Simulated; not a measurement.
# Effective band structure of TmPd3, part 2 of 2

Wanted: the spectral function A(k,E) of TmPd3 along the parent's path. Spin–orbit coupling is left out of the bands unless a step names it.

DFT, LDA+U, plane-wave PAW, default files, scalar-relativistic.

So far: Starting point; Unfolding onto the small cell.

In doubt: a part-filled 4f shell, where there is one, can sit in one of many states, so energies may not be the lowest and differences between runs may mislead; derivatives with an open 4f shell can jump between states, which bears on forces and vibrations.

## (2) Unfolding onto the small cell (continued)

A(k,E), total, spin dn over k along the path and E. Zero: Fermi level.

Values in eV⁻¹, 12 rows by 16 columns, each cell a mean:
```
0.08 0.41 0.52 0.34 0.27 0.34 0.28 0.27 0.09 0.12 0.32 0.51 0.60 0.53 0.46 0.26
0.05 0.11 0.19 0.15 0.12 0.18 0.35 0.11 0.06 0.06 0.14 0.43 0.46 0.14 0.11 0.08
0.18 0.23 0.39 0.25 0.24 0.22 0.21 0.24 0.17 0.18 0.31 0.45 0.28 0.24 0.27 0.26
0.48 0.42 0.72 1.26 0.85 0.46 0.42 0.45 0.47 0.46 0.40 0.82 0.79 0.63 0.71 1.19
1.16 1.14 1.11 0.37 0.87 0.79 0.73 1.01 1.17 1.17 1.06 0.60 0.49 0.50 0.63 0.47
1.80 1.23 0.40 0.23 0.34 1.01 1.33 1.48 1.81 1.80 1.72 1.17 1.13 0.92 0.66 0.24
0.32 0.71 0.30 0.13 0.47 1.19 1.49 0.71 0.31 0.32 0.42 0.56 0.74 1.51 0.97 0.15
0.27 0.62 1.35 1.11 1.20 0.58 0.42 0.58 0.28 0.29 0.50 0.61 0.75 0.45 0.90 1.20
0.78 1.07 0.82 1.23 0.80 0.67 0.66 1.07 0.78 0.80 1.16 1.00 0.79 0.66 0.70 1.12
1.05 0.63 0.50 0.48 0.48 0.48 0.49 0.58 1.08 1.07 0.53 0.48 0.48 0.48 0.48 0.48
0.26 0.06 0.05 0.06 0.05 0.05 0.05 0.06 0.22 0.21 0.06 0.05 0.05 0.05 0.05 0.06
0.04 0.03 0.02 0.02 0.02 0.02 0.02 0.03 0.04 0.04 0.02 0.02 0.02 0.02 0.02 0.02
```
Columns: k along the path (Å⁻¹) from 0 to 6.98 (not evenly spaced); rows upwards: E (eV) from -8.72 to 3.46.

The electronic bands at the labelled points (eV, zero at the Fermi level; # counts the bands kept):

```
    point  up #21  up #22  up #23  up #24  down #19  down #20  down #21  down #22
        Γ    0.06    0.06    0.06    3.68      0.06      0.06      0.07      0.30
  halfway   -0.94   -0.76    0.06    0.75     -0.97     -0.75      0.07      0.33
        X   -1.52   -1.49   -0.79    0.06     -1.55     -1.47     -0.83      0.07
  halfway   -1.47   -1.25   -0.75   -0.65     -1.50     -1.25     -0.79     -0.64
        M   -1.78   -1.46   -1.29   -0.88     -1.82     -1.41     -1.28     -0.80
  halfway   -1.18   -0.99   -0.44    0.47     -1.22     -0.99     -0.43      0.34
        Γ    0.06    0.06    0.06    3.68      0.06      0.06      0.07      0.30
  halfway   -1.33   -1.31   -0.19    0.54     -1.38     -1.32     -0.18      0.35
        R   -0.27   -0.27    0.87    1.81     -0.27     -0.26      0.32      0.32
  halfway   -1.60   -1.30   -0.42   -0.40     -1.59     -1.27     -0.41     -0.39
        X   -1.52   -1.49   -0.79    0.06     -1.55     -1.47     -0.83      0.07
jump to R   -0.27   -0.27    0.87    1.81     -0.27     -0.26      0.32      0.32
  halfway   -1.26   -0.97   -0.67    0.21     -1.24     -0.92     -0.66      0.30
        M   -1.78   -1.46   -1.29   -0.88     -1.82     -1.41     -1.28     -0.80
```

Of the projections kept (Tm s, Tm d, Tm f, Pd d, not projected), the largest for each band there; the rest of the weight can lie on other orbitals:

```csv
point,up #21,up #22,up #23,up #24,down #19,down #20,down #21,down #22
Γ,Pd d 1.00,Pd d 1.00,Pd d 1.00,not projected 1.00,Pd d 1.00,Pd d 1.00,Pd d 1.00,Tm f 1.00
X,Pd d 0.99,Pd d 0.80,Pd d 1.00,Pd d 1.00,Pd d 0.99,Pd d 0.80,Pd d 0.96,Pd d 1.00
M,Pd d 0.99,Pd d 1.00,Pd d 1.00,Tm d 0.70,Pd d 0.97,Pd d 0.99,Pd d 1.00,Tm d 0.70
Γ,Pd d 1.00,Pd d 1.00,Pd d 1.00,not projected 1.00,Pd d 1.00,Pd d 1.00,Pd d 1.00,Tm f 1.00
R,Pd d 1.00,Pd d 1.00,not projected 1.00,not projected 1.00,Pd d 1.00,Pd d 1.00,Tm f 1.00,Tm f 1.00
X,Pd d 0.99,Pd d 0.80,Pd d 1.00,Pd d 1.00,Pd d 0.99,Pd d 0.80,Pd d 0.96,Pd d 1.00
```

Peaks of A(k,E) at the labelled points: for each region the eleven nearest the zero at most, each over 6 % of that point's highest, and the highest may be left out; weight and spread sum the levels within three half widths or 0.3 eV, so near peaks share levels. Peaks of the spectral function, the first 40 of 58 rows:

```
point  weight on  E (eV)  A (1/eV)  weight near the peak  rms spread of levels (eV)
    Γ      total   -7.78     0.999                 0.487                          0
    Γ      total   -6.72      4.65                 3.206                      0.095
    Γ      total    -5.8     1.387                 1.266                      0.198
    Γ      total    -5.5     1.475                 1.266                      0.198
    Γ      total   -4.86     0.655                 0.714                      0.392
    Γ      total   -4.44     0.691                 0.473                      0.206
    Γ      total   -2.26     7.695                  4.78                      0.013
    Γ      total   -0.94     4.604                 2.772                      0.009
    Γ      total    0.28     0.937                 0.483                      0.001
    X      total   -7.78     0.932                 0.504                          0
    X      total   -6.72     1.643                 1.265                      0.137
    X      total   -5.46     1.671                 1.426                      0.306
    X      total   -4.74     3.579                 4.094                      0.256
    X      total   -4.44     3.943                  3.84                      0.191
    X      total   -2.26     0.761                 0.408                      0.014
    X      total   -0.92     0.968                 1.075                      0.268
    X      total    0.06      3.75                  3.17                      0.218
    U      total   -6.72     1.576                 1.246                      0.143
    U      total   -5.84     1.219                  1.23                      0.201
    U      total    -5.5     1.423                 1.279                      0.212
    U      total   -4.08     3.321                 3.738                      0.294
    U      total    -3.5     3.259                 2.852                      0.268
    U      total   -2.68      0.83                 0.287                      0.017
    U      total    -1.4     3.314                 2.842                      0.267
    U      total   -0.46      1.69                 1.536                      0.269
    U      total    0.36     1.087                 0.625                      0.068
    U      total    2.22     0.404                 0.192                      0.024
    K      total   -6.72     1.576                 1.246                      0.143
    K      total   -5.84     1.219                  1.23                      0.201
    K      total    -5.5     1.423                 1.279                      0.212
    K      total   -4.08     3.321                 3.738                      0.294
    K      total    -3.5     3.259                 2.852                      0.268
    K      total   -2.68      0.83                 0.287                      0.017
    K      total    -1.4     3.314                 2.842                      0.267
    K      total   -0.46      1.69                 1.536                      0.269
    K      total    0.36     1.087                 0.625                      0.068
    K      total    2.22     0.404                 0.192                      0.024
    L      total   -6.72     1.551                  1.25                      0.148
    L      total   -5.82      1.27                  1.25                      0.215
    L      total   -5.48      1.47                  1.25                      0.215
```

The DOS has structure finer than the step of the table below, so its rows give means over 1 eV, whole bins alone (the curve runs from -26.1 to 8.78 eV). Peaks (eV: height): total -24.5: 19.7, -23.9: 20.8, -7.8: 19.6, -6.7: 20; Pd 4d -3.9: 8.04, -3.0: 8.28, -2.0: 13.8, -1.5: 9.81; Tm 4f -7.8: 19.5, -6.7: 19.9, -5.5: 17.6, 0.4: 14.9; Tm 5d -4.0: 1.33, -1.5: 0.927, 3.1: 3.73, 5.4: 1.14; Tm 6s -4.5: 0.411, -4.0: 0.388, -0.4: 0.305, 6.9: 0.329.

* holds the states left over by the projection beside any projected weight of its own, shared among the starred shells. DOS against E, zero at the Fermi level; means over each step; 7 of 9 lines; values in states/eV/cell:

```
E (eV)  total    Pd 4d   Tm 4f    Tm 5d    Tm 6s   Pd 5p*   Tm 6p*
   -25   1.76   0.0154  5.4e-5  0.00751  0.00182   6.5e-4        0
   -24   4.24   0.0408  1.4e-4   0.0161  0.00374  0.00153        0
   -23      0        0       0        0        0        0        0
   -22      0        0       0        0        0        0        0
   -21      0        0       0        0        0        0        0
   -20      0        0       0        0        0        0        0
   -19      0        0       0        0        0        0        0
   -18      0        0       0        0        0        0        0
   -17      0        0       0        0        0        0        0
   -16      0        0       0        0        0        0        0
   -15      0        0       0        0        0        0        0
   -14      0        0       0        0        0        0        0
   -13      0        0       0        0        0        0        0
   -12      0        0       0        0        0        0        0
   -11      0        0       0        0        0        0        0
   -10      0        0       0        0        0        0        0
    -9      0        0       0        0        0        0        0
    -8   2.00  0.00145    1.99   9.4e-5   7.0e-5  0.00381  0.00112
    -7   5.01   0.0168    4.97   6.5e-4   0.0128  0.00709  0.00228
    -6   3.60   0.0526    3.29   0.0308    0.198  0.00993  0.00401
    -5   2.73    0.443    1.64    0.244    0.311   0.0367   0.0144
    -4   7.83     6.32  0.0517    0.977    0.262    0.103   0.0474
    -3   6.73     6.14  0.0266    0.390   0.0399   0.0721   0.0451
    -2   9.64     8.67  0.0531    0.614   0.0647    0.144   0.0645
    -1   5.38     4.72  0.0352    0.404   0.0816   0.0935   0.0307
     0   4.50     1.84    1.81    0.454    0.250    0.101   0.0317
     1  0.464   0.0509   0.106    0.146   0.0677   0.0686   0.0228
     2   1.95    0.343  7.0e-5    0.639   0.0518    0.684    0.229
     3   4.17    0.753  3.4e-4     2.70    0.112    0.439    0.143
     4   1.29    0.179  2.9e-4    0.979  0.00775   0.0902   0.0285
     5   1.49    0.105  1.5e-4    0.797    0.169    0.313    0.104
     6   1.49   0.0974  1.5e-4    0.705   0.0737    0.456    0.153
     7   1.86   0.0691  1.2e-4    0.334    0.163    0.965    0.322
     8   1.47   0.0238  1.0e-4    0.107   0.0183    0.991    0.330
```

Simulated valence spectra by photon energy, shown to 13 eV, since a deeper line would dwarf them at some energies; the 100 % can be that line's tail at the edge; this run's widths, added to any smearing of the DOS itself: Gaussian 0.6 eV, Lorentzian 0.2 eV. Intensity against binding energy, zero at the Fermi level; values in % of the maximum within 13 eV:

| binding energy (eV) | 21.2 eV | 40.8 eV | 100 eV | 1486.7 eV | 8047.8 eV |
| --- | --- | --- | --- | --- | --- |
| -1 | 1.61 | 1.58 | 0.311 | 0.992 | 1.80 |
| 0 | 20.3 | 19.3 | 2.56 | 11.0 | 22.1 |
| 1 | 55.3 | 55.0 | 6.42 | 30.2 | 56.0 |
| 2 | 99.6 | 99.7 | 11.3 | 54.3 | 99.6 |
| 3 | 74.3 | 74.4 | 8.68 | 40.8 | 74.4 |
| 4 | 75.9 | 72.5 | 10.1 | 41.6 | 80.6 |
| 5 | 11.0 | 10.4 | 25.6 | 29.5 | 31.6 |
| 6 | 4.06 | 5.94 | 63.6 | 64.2 | 48.6 |
| 7 | 3.40 | 6.24 | 85.4 | 85.4 | 60.0 |
| 8 | 1.53 | 2.75 | 36.9 | 36.9 | 25.9 |
| 9 | 0.343 | 0.402 | 1.87 | 1.99 | 1.69 |
| 10 | 0.231 | 0.254 | 0.716 | 0.807 | 0.823 |
| 11 | 0.172 | 0.188 | 0.401 | 0.474 | 0.574 |
| 12 | - | 0.148 | 0.262 | 0.321 | 0.468 |

Maxima picked by a test of local sharpness, so broad peaks and shoulders can be missing; peaks within 0.45 eV of a curve's cut are left out. Valence peaks, by row:

```csv
photon energy (eV),binding energy (eV),height (% of the maximum within 13 eV),main shell,its share (%)
21.2,3.8,80.71,Pd 4d,90.78
21.2,1.95,100,Pd 4d,94.54
40.8,24.2,31.39,Tm 5p,98.22
40.8,6.8,7.278,Tm 4f,86.45
40.8,3.75,78.45,Pd 4d,97.98
40.8,1.95,100,Pd 4d,98.81
100,24.25,9.968,Tm 5p,99.12
100,7.75,47.98,Tm 4f,99.89
100,6.8,100,Tm 4f,99.89
100,5.65,87.71,Tm 4f,99.57
100,3.85,10.34,Pd 4d,71.67
100,1.9,11.37,Pd 4d,84.56
1487,24.25,34,Tm 5p,99.02
1487,7.75,47.98,Tm 4f,99.43
1487,6.8,100,Tm 4f,99.44
1487,5.65,88.7,Tm 4f,98.01
1487,3.75,44.22,Pd 4d,91.53
1487,1.95,54.5,Pd 4d,95.47
8048,24.25,581.3,Tm 5p,99.87
8048,7.75,33.66,Tm 4f,97.96
8048,6.8,70.45,Tm 4f,97.54
8048,5.6,67.11,Tm 4f,89.35
8048,3.8,84.01,Pd 4d,84.76
8048,1.95,100,Pd 4d,91.87
```

Shapes are the site's partial DOS without matrix elements, which overweights lines from ligand s bands. Intensity, Pd L-beta2 against emission energy less the core level's binding energy, zero at the Fermi level; read off at these points:

emission energy less the core level's binding energy (eV), intensity, Pd L-beta2 (% of the unpolarised maximum) and a bar:
```
    -26.0        0.5 
    -25.0        0.6 
    -24.0        0.7 
    -23.0        0.7 
    -22.0        0.6 
    -21.0        0.7 
    -20.0        0.7 
    -19.0        0.8 
    -18.0        0.9 
    -17.0        1.0 
    -16.0        1.2 
    -15.0        1.4 
    -14.0        1.6 
    -13.0        2.0 
    -12.0        2.4 #
    -11.0        3.0 #
    -10.0        3.9 #
     -9.0        5.3 #
     -8.0        7.6 ##
     -7.0       12.0 ###
     -6.0       21.1 ######
     -5.0       42.0 #############
     -4.0       74.4 ######################
     -3.0       95.2 #############################
     -2.3      100.0 ##############################
     -2.0       98.7 ##############################
     -1.0       76.7 #######################
      0.0       44.9 #############
      1.0       22.6 #######
```

Window up to 8.8 eV. Shell moments, by row:

| element | shell | occupied states an atom | centre of occupied part (eV) | rms width of occupied part (eV) | centre up to the window's top (eV) | rms width up to the window's top (eV) |
| --- | --- | --- | --- | --- | --- | --- |
| Tm | 6s | 1.113 | -3.914 | 2.424 | -0.6535 | 4.607 |
| Tm | 5p | 5.908 | -24.24 | 0.2871 | -24.24 | 0.2871 |
| Tm | 6p* | 0.2275 | -2.668 | 1.479 | 4.546 | 3.666 |
| Tm | 5d | 2.961 | -2.944 | 2.415 | 1.72 | 3.653 |
| Tm | 4f | 12.08 | -6.421 | 0.9751 | -5.499 | 2.498 |
| Pd | 5s | 0.06241 | -4.077 | 2.326 | -2.46 | 3.832 |
| Pd | 5p* | 0.1767 | -2.616 | 2.134 | 4.772 | 3.501 |
| Pd | 4d | 9.347 | -2.495 | 1.527 | -2.151 | 2.038 |

Recipe: projected DOS times atomic cross section and asymmetry factor (unpolarised light, 60° from the beam), occupied states only, Fermi edge at 300 K, a Lorentzian width of 0.2 eV growing by 0 eV per eV of binding energy, and a resolution of 0.6 eV. Curves are cut 10 eV under the photon energy, above any shell that the free atom's threshold puts out of reach, or at the lower edge of the window: 11.2 eV at 21.2 eV, 26.1 eV at 40.8 eV, 26.1 eV at 100 eV, 26.1 eV at 1486.7 eV and 26.1 eV at 8047.8 eV. A star in tables and legends marks shells that hold the states left over by the projection (1.2 % of the filled ones), a stand-in for orbitals that the files don't project on. Matrix elements of the solid and inelastic losses aren't modelled, nor non-dipole terms, which matter above 3 keV.

How the area divides among the shells (%):

```
shell  21.2 eV  40.8 eV  100 eV  1486.7 eV  8047.8 eV
Tm 5p      0.0     10.4     4.9       10.0       60.3
Tm 5d      7.5      1.4     0.7        1.2        2.1
Tm 4f      1.9      3.5    82.2       49.3       11.9
Pd 4d     90.6     84.6    12.1       39.3       24.2
```

States with weight above 0.08 nearest the zero at Γ of the zone, within the window kept, -7.8 to 3.5 eV (levels that the program groups as degenerate share a row):

| E (eV) | weight, total | spin |
| --- | --- | --- |
| -4.41 | 0.10 | down |
| -2.29 | 0.80 | up |
| -2.27 | 1.60 | up |
| -2.26 | 0.80 | down |
| -2.25 | 1.59 | down |
| -0.95 | 0.70 | up |
| -0.94 | 0.69 | up |
| -0.93 | 0.69 | down |
| -0.92 | 0.69 | down |
| 0.30 | 0.48 | down |

States with weight above 0.08 nearest the zero at X of the zone, within the window kept, -7.8 to 3.5 eV (levels that the program groups as degenerate share a row):

```
E (eV)  weight, total  spin
 -2.25           0.11  down
 -0.95           0.15    up
 -0.93           0.15  down
 -0.39           0.33    up
 -0.38           0.33  down
  0.06           0.50    up
  0.06           0.50    up
  0.06           0.50  down
  0.07           0.50  down
  0.30           0.51  down
```

At this lattice the functional leaves a pressure of -5.9 GPa, which narrows the bands against the functional's own equilibrium. At the Fermi level the DOS is 2.46 states/eV a cell, and on the broadened curves Pd 4d holds 60 % of the total there.

## (3) What came out

```
least gap of the main run, on its meshes and path                                                       : under 0.05 eV or none
weight of the stored levels near the edges (6 eV each way at most) held by levels of under half a state : 55 %, in 24.1 levels a point
strongest listed peak within 13 eV of the zero, at 1486.7 eV                                            : 6.8 eV binding, mostly Tm 4f
strongest listed peak within 13 eV of the zero, at 21.2 eV                                              : 1.9 eV binding, mostly Pd 4d
Tm 4f centre of the filled part                                                                         : -6.42 eV (12.1 states an atom)
```

**Reading.** In TmPd3, 13 % of the unfolded weight of the stored levels near the edges (6 eV each way at most) lies in levels of weight 0.8 or more, which follow one band of the small cell, and 55 % in levels under 0.5 (counting the strongest levels, 40 or so a point); close or degenerate levels can share a band's weight without a visible splitting, and the cell has no clear gap on its mesh. At 21.2 eV the valence spectrum has its highest listed peaks within 10.8 eV at 1.9 eV (Pd 4d) and 3.8 eV (Pd 4d). At 1486.7 eV the valence spectrum has its highest listed peaks within 13 eV at 1.9 eV (Pd 4d), 3.8 eV (Pd 4d), 5.7 eV (Tm 4f), 6.8 eV (Tm 4f) and 7.8 eV (Tm 4f). The shell named is the one with most of the intensity, cross sections included, not always the one with most states there. The state is magnetic, reached from one typed start; no other magnetic start was tried. Band theory can't give the multiplets or the screened and unscreened peaks that open f shells show in photoemission, so the f part is a rough guide. Spin–orbit coupling is left out, which matters for the heavy atoms here. The small cell is a construct: the lattice that results if the sites told apart by the superstructure are taken as alike. No such crystal need exist. Point labels of the unfolded spectra are those of the small cell's ideal zone; band tables of other cells use their own zones, and a strained cell shifts the points a little. In an ordered cell, fractional weights come from the new period, which folds the small cell's bands onto each other and mixes them.

Run time: 77 s on 4 threads of Intel Xeon 6975P-C (Granite Rapids), shared host (SCF, states at listed k-points, bands and DOS, LDA+U, spin-polarised, TmPd3, 4 atoms, k-mesh 8×8×8, cutoff 420 eV, dense mesh 12×12×12).

[Logs are printed without paths, hosts, clocks, repeated set-up lines and the standing remarks that a program may print on its own settings, such as how far it seeks lower states.]

[Hosts, paths, dates, database ids (printed as entryN), source tags and the programs' standing remarks are cut or masked in the printed files.]

[Maps of the electrostatic potential energy from the program leave out the sawtooth potential of an applied field or a dipole correction, so their vacuum need not be flat; work functions include it.]
